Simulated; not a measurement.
# HfO2 (Fm-3m): in-plane stress against strain, fitted and tested on a withheld row

System: HfO2 (Fm-3m), 2 O and 1 Hf in the cell. From the study “HfO2 (Fm-3m) under biaxial strain in the (001) plane”.

Method: DFT PBEsol, scalar-relativistic, plane waves, PAW; PAW set soft_1. Settings shared by all rows: cutoff 420 eV. Spin-orbit coupling is left out, which can matter for the heavy elements here. The PAW files were made for PBE; the program adapts parts of them to the functional of the run, but their partial waves stay those of PBE, an approximation that was not tested in this session. Only the zone centre was solved, so an instability at another wavevector cannot show here.

Stress is positive in compression; energies are extrapolated to zero smearing, and E0 is that at rest; the axis is the normal of the plane; the edges not held and the atoms are relaxed in each cell.

The table, with one value held back:

```
strain (%)  in-plane stress (GPa)
        -4                      ?
        -3                  21.42
        -2                  13.80
        -1                   6.66
         0                   0.00
         1                  -6.22
         2                 -12.01
         3                 -17.40
         4                 -22.40
```

Q: Choose a law, fit it, and give the withheld in-plane stress (strain = -4 %).

**Law.** Hooke's law makes the stress proportional to the strain at first, and higher-order elasticity bends the line, so a cubic is fitted; stress is positive in compression. In symbols, σ = c0 + c1 x + c2 x² + c3 x³, x in %, with in-plane stress in GPa.

**Fit.** Least squares on 8 rows gives c0 = -0.0016883, c1 = -6.4382, c2 = 0.22366 and c3 = -0.0035101.

```csv
strain (%),computed,fit,computed − fit
-3,21.42,21.421,-0.001
-2,13.80,13.797,0.003
-1,6.66,6.664,-0.004
0,0.00,-0.002,0.002
1,-6.22,-6.220,0.000
2,-12.01,-12.012,0.002
3,-17.40,-17.398,-0.002
4,-22.40,-22.401,0.001
```

The slope at zero strain gives a biaxial modulus of −100 c1 = 644 GPa in the (001) plane.

**Prediction.** At strain = -4 % the law predicts 29.554 GPa. The computed value is 29.55 GPa, within one unit of its last digit of the prediction. The row lies beyond the fitted rows, so this is an extrapolation. The miss is of the size of the rounding of the printed values.

Wall times in the study that this comes from, which may hold more runs than are used here (PBEsol, HfO2, 3 atoms, cutoff 420 eV), all on 4 threads of Intel Xeon Platinum 8559C (Emerald Rapids), shared host:

| run | k-mesh | runs | wall time |
| --- | --- | --- | --- |
| cell relaxation | 6×6×6 | 1 | 1.1 s |
| cell relaxation | 8×8×8 | 10 | 0.99 to 3.3 s each |
| DFPT phonons | 8×8×8 | 9 | 7.7 to 36 s each |

[Logs are printed without paths, hosts, clocks, repeated set-up lines and the standing remarks that a program may print on its own settings, such as how far it seeks lower states.]

[Hosts, paths, dates, database ids (printed as entryN), source tags and the programs' standing remarks are cut or masked in the printed files.]
